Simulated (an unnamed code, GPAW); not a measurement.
# Dielectric function and optical constants of SrHg2N2 (model structure)

Aim: the dielectric function of SrHg2N2 (model structure), and the optical constants that follow from it. The structure is a model built here, which may or may not match a known phase. It was built so: All Cd replaced by Hg and P replaced by N in the P-3m1 structure of SrCd2P2. The cell is first relaxed with the unnamed code.

Method: DFT, RPBE, plane-wave PAW (GPAW data sets), scalar-relativistic, RPA, optical limit, in GPAW 26.7.0.

This is a report of a sequence of runs, with most program output left out.

## Step 1: The structure

The structure is trigonal, space group P-3m1 (No. 164). Conventional cell: a = 3.819 Å, b = 3.819 Å, c = 6.405 Å, α = 90.00°, β = 90.00°, γ = 120.00°. Nearest to Hg lie 4 N at 2.32 to 2.44 Å. Nearest to Sr lie 6 N at 2.74 Å. Nearest to N lie 4 Hg at 2.32 to 2.44 Å and 3 Sr at 2.74 Å. All Cd replaced by Hg and P replaced by N in the P-3m1 structure of SrCd2P2. Farther neighbours and most contacts between anions are not listed.

## Step 2: Relaxation

The structure was built or cut out here, so it is relaxed before any spectrum is computed.

This step: DFT, RPBE, plane-wave PAW, default files, scalar-relativistic, relaxation (unnamed code).

The input, input.yaml:

```yaml
crystal:
  lattice:
    - [3.8191165968, 0.0, 0.0]
    - [-1.9095582984, 3.3074519928, 0.0]
    - [0.0, 0.0, 6.40519757]
  atoms:
    - { symbol: Hg, position: [0.6666666667, 0.3333333333, 0.36512872] }
    - { symbol: Hg, position: [0.3333333333, 0.6666666667, 0.63487128] }
    - { symbol: Sr, position: [0.0, 0.0, 0.0] }
    - { symbol: "N", position: [0.3333333333, 0.6666666667, 0.25432521] }
    - { symbol: "N", position: [0.6666666667, 0.3333333333, 0.74567479] }
kpoints:
  mp_grid: { grid: [7, 7, 4] }
scf:
  occupations: { method: fermi_dirac, width: 0.05 }
hamiltonian:
  xc: rpbe
output:
  forces: true
  stress: true
relax:
  f_tol: 0.02
  max_steps: 50
  cell: {}
```

On the command line:

```
$ dft run input.yaml --threads 1 --pin off --max-ram 4096MiB --backend cpu --events-out ev --progress --plain --runs-dir out
```

Run time: 50 s. Hardware: 1 thread of Arm Neoverse V1, shared host; peak memory 0.4 GiB.

Relaxation path:

| step | energy less that of the first step (eV) | largest force component (eV/Å) | pressure (GPa) | volume (Å³) |
| --- | --- | --- | --- | --- |
| 1 | 0.0000 | 1.4341 | 16.49 | 80.91 |
| 2 | -0.7240 | 0.3185 | -0.16 | 92.81 |
| 3 | -0.7674 | 0.1529 | -0.06 | 92.42 |
| 4 | -0.7904 | 0.1328 | 0.10 | 92.04 |
| 5 | -0.7958 | 0.0519 | -0.02 | 92.40 |
| 6 | -0.7965 | 0.0098 | 0.04 | 92.48 |
| 7 | -0.7964 | 0.0064 | -0.05 | 92.59 |
| 8 | -0.7965 | 0.0001 | 0.00 | 92.52 |
| 9* | -0.8277 | 0.0012 | 0.42 | 92.52 |
| 10 | -0.8282 | 0.0103 | -0.11 | 93.34 |
| 11 | -0.8285 | 0.0115 | 0.02 | 93.24 |
| 12* | -0.8294 | 0.0112 | 0.02 | 93.24 |

Relaxation steps marked * repeat the geometry before them on a plane-wave basis chosen anew for their cell, so energy and pressure can jump there. Relaxation step 7 was tried and not accepted.

The run keeps the 12 symmetry operations that it works with, so distortions that break them were not tested.

| conventional cell, symmetrised | before | after | change |
| --- | --- | --- | --- |
| a (Å) | 3.819 | 3.914 | +2.5 % |
| b (Å) | 3.819 | 3.914 | +2.5 % |
| c (Å) | 6.405 | 7.027 | +9.7 % |
| volume (Å³/atom) | 16.18 | 18.65 | +15.2 % |

The atoms that moved most (Å, as changes of fractional coordinates times the final cell):

| atom | dx | dy | dz | length |
| --- | --- | --- | --- | --- |
| N5 | 0.000 | 0.000 | 0.197 | 0.197 |
| N4 | 0.000 | 0.000 | -0.197 | 0.197 |
| Hg2 | 0.000 | 0.000 | 0.153 | 0.153 |
| Hg1 | 0.000 | 0.000 | -0.153 | 0.153 |

Final coordinates:

```
Hg Sr N
1.0
     3.91407    0.00000    0.00000
    -1.95704    3.38969    0.00000
     0.00000    0.00000    7.02734
Hg Sr N
2 1 2
Direct
  0.66667 0.33333 0.34336
  0.33333 0.66667 0.65664
  0.00000 0.00000 0.00000
  0.33333 0.66667 0.22623
  0.66667 0.33333 0.77377
```

The relaxation ends with a largest force component of 0.011 eV/Å and a pressure of 0.02 GPa.

## Step 3: Ground state

The self-consistent density comes first; it also tells whether there is a gap, which decides the occupations and the need for a Drude term.

This step: DFT, RPBE, plane-wave PAW (GPAW data sets), scalar-relativistic, ground state (GPAW 26.7.0).

The input, gs.py:

```python
from ase import Atoms
from ase.dft.bandgap import bandgap
from gpaw import GPAW, PW, FermiDirac

atoms = Atoms(['Hg', 'Hg', 'Sr', 'N', 'N'],
              cell=[[3.914072202170, 0.000000000000, 0.000000000000],
                    [-1.957036101085, 3.389685959326, 0.000000000000],
                    [0.000000000000, 0.000000000000, 7.027336388600]],
              scaled_positions=[[0.666666666667, 0.333333333333, 0.343355922300],
                                [0.333333333333, 0.666666666667, 0.656644077700],
                                [0.000000000000, 0.000000000000, 0.000000000000],
                                [0.333333333333, 0.666666666667, 0.226234084700],
                                [0.666666666667, 0.333333333333, 0.773765915300]],
              pbc=[True, True, True])
atoms.calc = GPAW(mode=PW(500), xc='RPBE', kpts={'size': (7, 7, 3), 'gamma': True},
                  occupations=FermiDirac(0.05), maxiter=150, txt='gs.txt')
print('energy (eV)', atoms.get_potential_energy())
print('Fermi level (eV)', atoms.calc.get_fermi_level())
print('valence electrons', atoms.calc.get_number_of_electrons())
print('gap (eV)', bandgap(atoms.calc, output=None)[0])
print('direct gap (eV)', bandgap(atoms.calc, direct=True, output=None)[0])
atoms.calc.write('gs.gpw')
```

On the command line:

```
$ OMP_NUM_THREADS=1 python gs.py
```

Numbers from this step:

| Quantity | Value |
| --- | --- |
| energy | -15.27 eV |
| Fermi energy | 6.377 eV |
| electrons | 56 |

There are states at the Fermi level within the smearing, so the occupations stay smeared and the carriers get a Drude term.

## Step 4: Bands for the response

The response needs many more empty bands than the density does.

This step: DFT, RPBE, plane-wave PAW (GPAW data sets), scalar-relativistic, bands at fixed density (GPAW 26.7.0).

The input, nscf.py:

```python
from ase.dft.bandgap import bandgap
from gpaw import GPAW, FermiDirac

calc = GPAW('gs.gpw').fixed_density(kpts={'size': (10, 10, 6), 'gamma': True}, nbands=66, convergence={'bands': 60},
                                    occupations=FermiDirac(0.05), txt='nscf.txt')
print('gap (eV)', bandgap(calc, output=None)[0])
print('direct gap (eV)', bandgap(calc, direct=True, output=None)[0])
print('top band over the Fermi level (eV)', min(calc.get_eigenvalues(kpt=k)[59] for k in range(len(calc.get_ibz_k_points()))) - calc.get_fermi_level())
calc.write('full.gpw', mode='all')
```

On the command line:

```
$ OMP_NUM_THREADS=1 python nscf.py
```

## Step 5: Dielectric function, RPA

Transitions between filled and empty bands, summed over the zone, give the optical response, so mesh, band count and broadening shape it.

The induced potential is part of this response.

This step: DFT, RPBE, plane-wave PAW (GPAW data sets), scalar-relativistic, RPA, optical limit (GPAW 26.7.0).

The input, df.py:

```python
from gpaw.response.df import DielectricFunction

df = DielectricFunction('full.gpw', frequencies={'type': 'nonlinear', 'domega0': 0.03, 'omega2': 8},
                        ecut=50,
                        eta=0.1,
                        nbands=60,
                        rate=0.1,
                        txt='df.txt')
for direction in ['x', 'z']:
    df.get_dielectric_function(xc='RPA', direction=direction, filename=f'df_{direction}.csv')
```

On the command line:

```
$ OMP_NUM_THREADS=1 python df.py
```

Numbers from this step:

* centre of weight of the strongest loss peak in the window: 14.46 eV

The Im ε has structure finer than the step of the table below, so its rows give means over 1 eV, whole bins alone (the curve runs from 0.305 to 19.9 eV). Peaks (eV: height): E ∥ x 0.7: 13.7, 1.1: 10.9, 2.2: 9.86, 4.4: 10.6; E ∥ z 0.7: 12.0, 2.0: 9.37, 3.3: 5.10, 4.9: 7.26, 7.4: 5.40.

Sum at mesh points, not converged in k. Im ε against photon energy; means over each step:

| photon energy (eV) | E ∥ x | E ∥ z |
| --- | --- | --- |
| 1 | 10.7 | 8.57 |
| 2 | 8.51 | 7.72 |
| 3 | 5.22 | 4.47 |
| 4 | 7.95 | 4.00 |
| 5 | 7.44 | 6.56 |
| 6 | 4.17 | 4.13 |
| 7 | 3.88 | 4.84 |
| 8 | 3.34 | 3.74 |
| 9 | 2.59 | 2.28 |
| 10 | 1.86 | 2.19 |
| 11 | 1.90 | 1.75 |
| 12 | 1.31 | 1.52 |
| 13 | 0.941 | 1.13 |
| 14 | 0.749 | 0.882 |
| 15 | 0.602 | 0.765 |
| 16 | 0.538 | 0.710 |
| 17 | 0.600 | 0.726 |
| 18 | 0.567 | 0.711 |
| 19 | 0.671 | 0.679 |

Values under 1 per cm are given as 1; sum at mesh points, not converged in k. The absorption coefficient by photon energy:

| photon energy (eV) | E ∥ x (1/cm) | E ∥ z (1/cm) |
| --- | --- | --- |
| 0.492 | 75138 | 50106 |
| 1.010 | 1.4e5 | 1.2e5 |
| 1.486 | 2.1e5 | 1.9e5 |
| 1.985 | 2.9e5 | 3.3e5 |
| 2.508 | 3.7e5 | 3.5e5 |
| 3.018 | 2.8e5 | 2.8e5 |
| 3.510 | 3.7e5 | 2.6e5 |
| 3.980 | 5.7e5 | 3.5e5 |
| 4.516 | 9.2e5 | 5.4e5 |
| 4.981 | 1.0e6 | 7.9e5 |
| 5.515 | 9.6e5 | 8.6e5 |
| 6.021 | 9.5e5 | 7.0e5 |
| 6.494 | 8.2e5 | 6.9e5 |
| 6.985 | 1.0e6 | 9.9e5 |
| 7.496 | 1.0e6 | 1.2e6 |
| 8.026 | 1.1e6 | 1.1e6 |
| 8.516 | 1.1e6 | 1.2e6 |
| 9.023 | 1.1e6 | 9.7e5 |
| 9.483 | 1.2e6 | 9.5e5 |
| 10.026 | 1.1e6 | 1.1e6 |
| 10.519 | 9.8e5 | 1.1e6 |
| 11.029 | 1.2e6 | 1.0e6 |
| 11.479 | 1.2e6 | 1.1e6 |
| 12.023 | 1.1e6 | 1.1e6 |
| 12.504 | 9.9e5 | 1.1e6 |
| 13.000 | 9.3e5 | 1.0e6 |
| 13.512 | 8.8e5 | 8.1e5 |
| 14.040 | 7.6e5 | 7.7e5 |
| 14.493 | 7.7e5 | 8.2e5 |
| 14.960 | 6.4e5 | 7.4e5 |
| 15.536 | 5.7e5 | 6.9e5 |
| 16.031 | 5.4e5 | 6.8e5 |
| 16.541 | 5.4e5 | 6.8e5 |
| 16.959 | 6.0e5 | 6.7e5 |
| 17.496 | 5.9e5 | 7.8e5 |
| 18.049 | 5.9e5 | 7.5e5 |
| 18.504 | 5.8e5 | 6.6e5 |
| 18.969 | 6.8e5 | 6.9e5 |
| 19.447 | 7.1e5 | 7.6e5 |

The reflectivity at normal incidence has structure finer than the step of the table below, so its rows give means over 1 eV, whole bins alone (the curve runs from 0.305 to 19.9 eV). Peaks (eV: height): E ∥ x 2.3: 36.4, 4.9: 40.9, 8.4: 29.5, 11.8: 28.1; E ∥ z 0.7: 41.4, 3.3: 24.1, 5.1: 31.5, 7.8: 32.8, 10.7: 23.2.

Sum at mesh points, not converged in k. Reflectivity at normal incidence against photon energy; means over each step:

| photon energy (eV) | E ∥ x (%) | E ∥ z (%) |
| --- | --- | --- |
| 1 | 37.8 | 35.0 |
| 2 | 33.5 | 31.8 |
| 3 | 24.9 | 22.0 |
| 4 | 32.2 | 21.2 |
| 5 | 38.5 | 30.0 |
| 6 | 29.9 | 23.8 |
| 7 | 26.6 | 26.1 |
| 8 | 28.1 | 30.7 |
| 9 | 27.1 | 25.0 |
| 10 | 24.4 | 20.7 |
| 11 | 21.7 | 20.0 |
| 12 | 26.3 | 18.8 |
| 13 | 19.8 | 18.9 |
| 14 | 14.5 | 11.3 |
| 15 | 9.55 | 8.66 |
| 16 | 4.83 | 5.74 |
| 17 | 3.76 | 4.59 |
| 18 | 2.92 | 4.76 |
| 19 | 3.13 | 3.62 |

Sum at mesh points, not converged in k. The loss function −Im 1/ε at q → 0 by energy loss; read off at these points:

| energy loss (eV) | E ∥ x | E ∥ z |
| --- | --- | --- |
| 0.50 | 0.0415 | 0.0232 |
| 1.00 | 0.0501 | 0.0603 |
| 1.50 | 0.0741 | 0.0697 |
| 2.00 | 0.0721 | 0.0824 |
| 2.50 | 0.128 | 0.139 |
| 3.00 | 0.0987 | 0.124 |
| 3.50 | 0.0909 | 0.149 |
| 4.00 | 0.0814 | 0.0931 |
| 4.50 | 0.102 | 0.0907 |
| 5.00 | 0.128 | 0.128 |
| 5.50 | 0.188 | 0.175 |
| 6.00 | 0.231 | 0.252 |
| 6.50 | 0.261 | 0.205 |
| 7.00 | 0.241 | 0.184 |
| 7.50 | 0.277 | 0.203 |
| 8.00 | 0.296 | 0.285 |
| 8.50 | 0.354 | 0.304 |
| 9.00 | 0.370 | 0.479 |
| 9.50 | 0.421 | 0.482 |
| 10.00 | 0.525 | 0.425 |
| 10.50 | 0.598 | 0.489 |
| 11.00 | 0.462 | 0.589 |
| 11.50 | 0.548 | 0.595 |
| 12.00 | 0.727 | 0.631 |
| 12.50 | 0.955 | 0.700 |
| 13.00 | 1.10 | 0.920 |
| 13.43 | 1.17 | 1.17 |
| 13.50 | 1.19 | 1.14 |
| 14.00 | 1.39 | 1.04 |
| 14.50 | 1.33 | 1.04 |
| 14.77 | 1.49 | 1.11 |
| 15.00 | 1.31 | 1.11 |
| 15.50 | 1.23 | 0.969 |
| 16.00 | 0.972 | 0.942 |
| 16.50 | 0.835 | 0.833 |
| 17.00 | 0.750 | 0.757 |
| 17.50 | 0.805 | 0.757 |
| 18.00 | 0.694 | 0.808 |
| 18.50 | 0.591 | 0.716 |
| 19.00 | 0.607 | 0.689 |
| 19.50 | 0.650 | 0.687 |

The Im ε, E ∥ x has structure finer than the step of the table below, so its rows give means over 1 eV, whole bins alone (the curve runs from 0.305 to 19.9 eV). Peaks (eV: height): without local fields 0.7: 14.0, 1.1: 11.3, 1.7: 10.0, 2.2: 10.2, 4.3: 10.8; with local fields 0.7: 13.7, 1.1: 10.9, 2.2: 9.86, 4.4: 10.6.

Sum at mesh points, not converged in k. The Im ε, E ∥ x by photon energy; means over each step:

| photon energy (eV) | without local fields | with local fields |
| --- | --- | --- |
| 1 | 11.1 | 10.7 |
| 2 | 8.91 | 8.51 |
| 3 | 5.32 | 5.22 |
| 4 | 8.57 | 7.95 |
| 5 | 7.58 | 7.44 |
| 6 | 4.53 | 4.17 |
| 7 | 4.44 | 3.88 |
| 8 | 3.85 | 3.34 |
| 9 | 2.72 | 2.59 |
| 10 | 1.82 | 1.86 |
| 11 | 1.91 | 1.90 |
| 12 | 1.29 | 1.31 |
| 13 | 0.958 | 0.941 |
| 14 | 0.748 | 0.749 |
| 15 | 0.616 | 0.602 |
| 16 | 0.600 | 0.538 |
| 17 | 0.704 | 0.600 |
| 18 | 0.687 | 0.567 |
| 19 | 0.774 | 0.671 |

From ε follow the optical constants at some laser and lamp lines:

| wavelength (nm) | n x | k x | R (%) x | 1/α x | n z | k z | R (%) z | 1/α z |
| --- | --- | --- | --- | --- | --- | --- | --- | --- |
| 1550 | 3.54 | 1.660 | 39.4 | 74 nm | 3.47 | 1.483 | 37.4 | 83 nm |
| 1064 | 3.39 | 1.600 | 37.9 | 53 nm | 3.12 | 1.112 | 31.5 | 76 nm |
| 800 | 3.02 | 1.282 | 32.2 | 50 nm | 2.99 | 1.185 | 30.9 | 54 nm |
| 532 | 2.43 | 1.812 | 35.4 | 23 nm | 2.34 | 1.536 | 30.8 | 28 nm |
| 450 | 2.18 | 1.051 | 22.2 | 34 nm | 1.97 | 1.142 | 22.2 | 31 nm |
| 308 | 2.81 | 1.449 | 32.3 | 17 nm | 2.45 | 0.928 | 23.2 | 26 nm |
| 248 | 1.86 | 2.075 | 40.4 | 9.5 nm | 2.22 | 1.578 | 30.9 | 13 nm |

A polished face would reflect 33 % of daylight and look yellow (CIE x = 0.341, y = 0.369 under D65).

## Step 6: What came out

| Property | Result |
| --- | --- |
| centre of weight of the strongest loss peak in the window, first axis | 14.5 eV |

In words: At this level (RPBE, RPA) SrHg2N2 is a metal. The mesh is too coarse to trust the carriers' weight, the reflectivity or the colour to better than tens of per cent. The cell grew by 15.2 % in volume. A polished face would reflect 33 % of daylight and look yellow (CIE x = 0.341, y = 0.369 under D65). The carriers' damping of 0.1 eV is typed, not computed; it shapes the response at the lowest energies. Spin-orbit coupling is left out although heavy atoms are present. The cell grew by 15 % in the relaxation, which can come from the guessed start or, where layers or molecules are weakly bound, from the missing dispersion term; a larger cell lowers ε. In this version of GPAW the matrix elements of the optical limit are incomplete, which can lower ε − 1 by up to a tenth where first-row anions or d states rule, and shift it by more in d metals. GPAW's carrier term has the form −ωp²/(ω + i·rate)², which damps like twice the rate and fails at low energy, so the curves leave the lowest energies out. The sum runs over mesh points 0.19 Å⁻¹ apart with no interpolation, so peaks are partly noise of the mesh, and the Drude plasma energy, a sum over the Fermi surface, isn't converged.

[Machine, clock and banner lines and Python warnings are left out of the logs.]

[Logs are printed without paths, hosts, clocks, repeated set-up lines and the standing remarks that a program may print on its own settings, such as how far it seeks lower states.]

[Hosts, paths, dates, database ids (printed as entryN), source tags and the programs' standing remarks are cut or masked in the printed files.]
